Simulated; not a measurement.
# CaTiO3 (Perovskite): a sound gap and some common mistakes, part 2 of 2

How do typical input mistakes show in the output? The test case is CaTiO3 (Perovskite).

DFT, LDA, plane waves, PAW.

So far. Step 2 (The sound run: LDA bands): The gap is direct, at Γ.

**5. Faulty input 3**

Contents of input.yaml:

```yaml
crystal:
  lattice:
    - [5.44, 0.0, 0.0]
    - [0.0, 7.639, 0.0]
    - [0.0, 0.0, 5.38]
  atoms:
    - { symbol: Ca, position: [0.0356, 0.25, 0.00648] }
    - { symbol: Ca, position: [0.9644, 0.75, 0.99352] }
    - { symbol: Ca, position: [0.4644, 0.75, 0.50648] }
    - { symbol: Ca, position: [0.5356, 0.25, 0.49352] }
    - { symbol: Ti, position: [0.5, 0.0, 0.0] }
    - { symbol: Ti, position: [0.5, 0.5, 0.0] }
    - { symbol: Ti, position: [0.0, 0.0, 0.5] }
    - { symbol: Ti, position: [0.0, 0.5, 0.5] }
    - { symbol: O, position: [0.9839, 0.25, 0.5711] }
    - { symbol: O, position: [0.0161, 0.75, 0.4289] }
    - { symbol: O, position: [0.5161, 0.75, 0.0711] }
    - { symbol: O, position: [0.4839, 0.25, 0.9289] }
    - { symbol: O, position: [0.2888, 0.0373, 0.2897] }
    - { symbol: O, position: [0.7112, 0.5373, 0.7103] }
    - { symbol: O, position: [0.2112, 0.9627, 0.7897] }
    - { symbol: O, position: [0.7888, 0.4627, 0.2103] }
    - { symbol: O, position: [0.7112, 0.9627, 0.7103] }
    - { symbol: O, position: [0.2888, 0.4627, 0.2897] }
    - { symbol: O, position: [0.7888, 0.0373, 0.2103] }
    - { symbol: O, position: [0.2112, 0.5373, 0.7897] }
kpoints:
  mp_grid: { grid: [4, 4, 4] }
  band_path:
    path:
      - [0.0, 0.0, 0.0]
      - [0.5, 0.0, 0.0]
      - [0.5, 0.5, 0.0]
      - [0.0, 0.5, 0.0]
      - [0.0, 0.0, 0.5]
      - [0.5, 0.0, 0.5]
      - [0.5, 0.5, 0.5]
      - [0.0, 0.5, 0.5]
    npoints: 1
hamiltonian:
  xc: lda
scf:
  occupations: { method: fixed }
  n_extra_bands: 10
  max_iter: 2
output:
  eigenvalues: true
```

The run is started by

```bash
> dft run input.yaml --threads 24 --pin off --max-ram 82944MiB --backend cuda --events-out ev --progress --plain --runs-dir out --devices 1 --max-vram 78GiB
```

Numbers of over 12 decimals in the logs are rounded to 6 here.

The program printed:

```text
scf.n_extra_bands = 10 over 80 filled bands (N_el = 160.0): the run solves 90 bands
GPUs: using 1 of 1 available (devices: 1).
Engine: dft, aarch64-unknown-linux-gnu
Pseudopotentials: kind: paw
Pseudopotential: Ca, paw, valence charge 10, recommended cutoff 420 eV (normal), Ca.paw
Pseudopotential: Ti, paw, valence charge 12, recommended cutoff 420 eV (normal), Ti.paw
Pseudopotential: O, paw, valence charge 6, recommended cutoff 420 eV (normal), O.paw
Functional definition: SPW92
  exchange = slater_x
  correlation = pw_c
device memory: the entry about to start is reckoned to put 6.0 GiB on a device that reports 162.2 GiB free (of which the cap on the GPU budget leaves the run 78.0 GiB)
GPU FFT provider: cuFFT
GPU libraries: cuBLAS 13.8.1, cuFFT 12.4.0, cuSOLVER 12.3.2
GPU matrix products: emulated (plane waves: as basis.precision tells), large ones in fixed point in workspaces of 1.00 GiB
Crystal: 20 atoms, lattice volume = 223.572 Å³
Basis set: ecut = 420 eV, 4351 PW (Γ)
Bands: 90, of which v1, the nominal top of the filled ones, is band 80 counted from 1 (79 counted from 0)
Symmetry: 8 space group operations
Space group: Pnma (ITA 62), of the structure as read, at distance tolerance 6.1e-5 Å
k-points: 27 of 64
Non-local potential: Ca, projectors of the file, l = 0: 3, l = 1: 2, l = 2: 2
Non-local potential: Ti, projectors of the file, l = 0: 3, l = 1: 2, l = 2: 3, l = 3: 1
Non-local potential: O, projectors of the file, l = 0: 2, l = 1: 2, l = 2: 1
PAW form: soft (Blöchl's): semilocal exchange-correlation on the pseudo side does not see the compensation charge
PAW frozen core: Ca, regenerated for the run's functional, and the local potential with it (the file was generated under x = pbe(κ = 0.804, μ = 0.219515), c = pbe(β = 0.066725))
PAW frozen core: Ti, regenerated for the run's functional, and the local potential with it (the file was generated under x = pbe(κ = 0.804, μ = 0.219515), c = pbe(β = 0.066725))
PAW frozen core: O, regenerated for the run's functional, and the local potential with it (the file was generated under x = pbe(κ = 0.804, μ = 0.219515), c = pbe(β = 0.066725))
PAW one-centre angular grid: Ca, 110 points (default); XC on 64 Gauss nodes
PAW one-centre angular grid: Ti, 590 points (default); XC on 64 Gauss nodes
PAW one-centre angular grid: O, 110 points (default); XC on 64 Gauss nodes
Initial density: superposition of atomic densities (neutral atoms: chi_scale 0, normalization atom), corrected by the library's trained network
Initial wavefunctions: pseudopotential atomic-orbital guess
GPU buffer pool allocated for 77760 grid points (all kernels)
GPU transforms: local potential and band sums: pruned to the plane-wave sphere, on 40×54×36
Functional: x = slater, c = lda
SCF iter   1: F=—  HF=-23590.738626 eV  |F-HF|=—  |Δ(HF+E_count)|=         —  Δρ=2.03e-2  dr2=8.69e-1  ethr=1.77e-3  ⟨swp⟩=8.1  Hψ=23053  notcnv=0
preconditioner: auto → Resta (q_TF=auto, 2.580 Å⁻¹)  ε∞=6.5  [insulator: Δε(μ)=2.080 eV  Ē_g=11.630 eV  n_scr=58 (ndim 8)  ℏωp=27.2 eV  f_vac=0.000  ε∞_Penn≈6.5]
SCF iter   2: F=—  HF=-23590.586685 eV  |F-HF|=—  |Δ(HF+E_count)|=   1.52e-1  Δρ=9.99e-3  dr2=1.74e-1  ethr=5.43e-4  ⟨swp⟩=5.4  Hψ=15338  notcnv=0
Error: did not converge after 2 iterations: dr2 = 1.74e-1 (threshold 1.00e-7), under the density mixer `msr1`, which `scf.mixing.algorithm: auto` chose by the deck's other keys (type `scf.mixing.algorithm: msr1` to keep it); at k-index 0, counted from 0 in this SCF's own list of k-points, the highest band that the last eigensolve's fill by count filled, 8.655080 eV, and the lowest that it left empty, 11.144959 eV, la [...]
```

Elapsed: 1.3 s, on 1 × NVIDIA GB200 (shared by 2 runs) with 24 threads of Arm Neoverse V2, shared host; peak memory 1.1 GiB.

Question: What is wrong here?

No converged result was reached; the numbers in the log don't describe the system.

The program's message: “Error: did not converge after 2 iterations: dr2 = 1.74e-1 (threshold 1.00e-7), under the density mixer `msr1`, which `scf.mixing.algorithm: auto` chose by the deck's other keys (type `scf.mixing.algor …”

The fault: too few SCF iterations. The loop ends before the density is self-consistent.

**6. Faulty input 4**

input.yaml: that of step 5 with these lines changed.

```diff
@@ -27,14 +27,3 @@
 kpoints:
-  mp_grid: { grid: [4, 4, 4] }
-  band_path:
-    path:
-      - [0.0, 0.0, 0.0]
-      - [0.5, 0.0, 0.0]
-      - [0.5, 0.5, 0.0]
-      - [0.0, 0.5, 0.0]
-      - [0.0, 0.0, 0.5]
-      - [0.5, 0.0, 0.5]
-      - [0.5, 0.5, 0.5]
-      - [0.0, 0.5, 0.5]
-    npoints: 1
+  mp_grid: { grid: [1, 1, 1] }
 hamiltonian:
@@ -42,5 +31,4 @@
 scf:
-  occupations: { method: fixed }
+  occupations: { method: fermi_dirac, width: 0.02 }
   n_extra_bands: 10
-  max_iter: 2
 output:
```

The program printed:

```text
[...]
GPUs: using 1 of 1 available (devices: 1).
[...]
GPU FFT provider: cuFFT
GPU libraries: cuBLAS 13.8.1, cuFFT 12.4.0, cuSOLVER 12.3.2
[...]
Crystal: 20 atoms, lattice volume = 223.572 Å³
Basis set: ecut = 420 eV, 4351 PW (Γ)
Bands: 90, of which v1, the nominal top of the filled ones, is band 80 counted from 1 (79 counted from 0)
Symmetry: 8 space group operations
[...]
k-points: 1
[...]
GPU buffer pool allocated for 77760 grid points (all kernels)
[...]
SCF iter   1: F=—  HF=-23584.036648 eV  |F-HF|=—  |Δ(HF+E_count)|=         —  Δρ=1.58e-2  dr2=4.79e-1  ethr=1.77e-3  ⟨swp⟩=6.0  Hψ=366  notcnv=0
[...]
SCF iter   8: F=-23583.894122 eV  HF=-23583.894122 eV  |F-HF|=8.60e-9  |Δ(HF+E_count)|=   1.84e-7  Δρ=3.55e-6  dr2=3.26e-8  ethr=6.25e-11  ⟨swp⟩=8.0  Hψ=352  notcnv=0
SCF 1 converged in 8 iterations: F = -23583.894122 eV  dr2 = 3.26e-8
[...]
SCF converged after 8 iterations
Free energy (F): -23583.894122 eV
[...]
Internal energy: -23583.894122 eV  (E = F + TS)
E sigma→0 (E₀):  -23583.894122 eV
Fermi energy:    9.785023 eV
[...]
--- Band table (eV) ---
  k-point 0: bands = [... 76 lower, 8.7934, 8.8327, 8.8405, 8.8758, 10.7024, 10.7058, 10.7459, 10.9046, ... 6 higher]
```

The job ended after 1 s (1 × NVIDIA GB200 (shared by 2 runs) with 24 threads; peak memory 0.92 GiB).

It printed:

```
Fermi energy     : 9.785 eV
gap              : 1.827 eV
least direct gap : 1.827 eV
```

What is wrong here?

The run ended normally, though the input holds a fault or crude settings.

The fault: gap read at the zone centre alone. One k point gives a poor density, and only the levels at Γ. The gap by band count reads 1.83 eV against 2.34 eV.

**7. What came out**

| Quantity | Value |
| --- | --- |
| sound run | gap 2.34 eV |
| a charged cell | converged |
| cutoff far too low | converged, gap 1.25 eV |
| too few SCF iterations | not converged |
| gap read at the zone centre alone | converged, gap 1.83 eV |

What this shows: 2 of the 4 faulty inputs ran to the end and printed a gap: a normal exit is no proof of a sound input, and warnings, forces and pressure in the log are worth a look.

[Paths, hosts, dates, memory and timing lines, banners, echoed tables and standing remarks are left out of the program output.]

[Logs are printed without paths, hosts, clocks, repeated set-up lines and the standing remarks that a program may print on its own settings, such as how far it seeks lower states.]

[Runs of the session that timed out or met a known fault of the program may be left out.]

[Cells called generated may have been cut or substituted from an entry of the Crystallography Open Database or the Materials Project.]

[Hosts, paths, dates, database ids (printed as entryN), source tags and the programs' standing remarks are cut or masked in the printed files.]
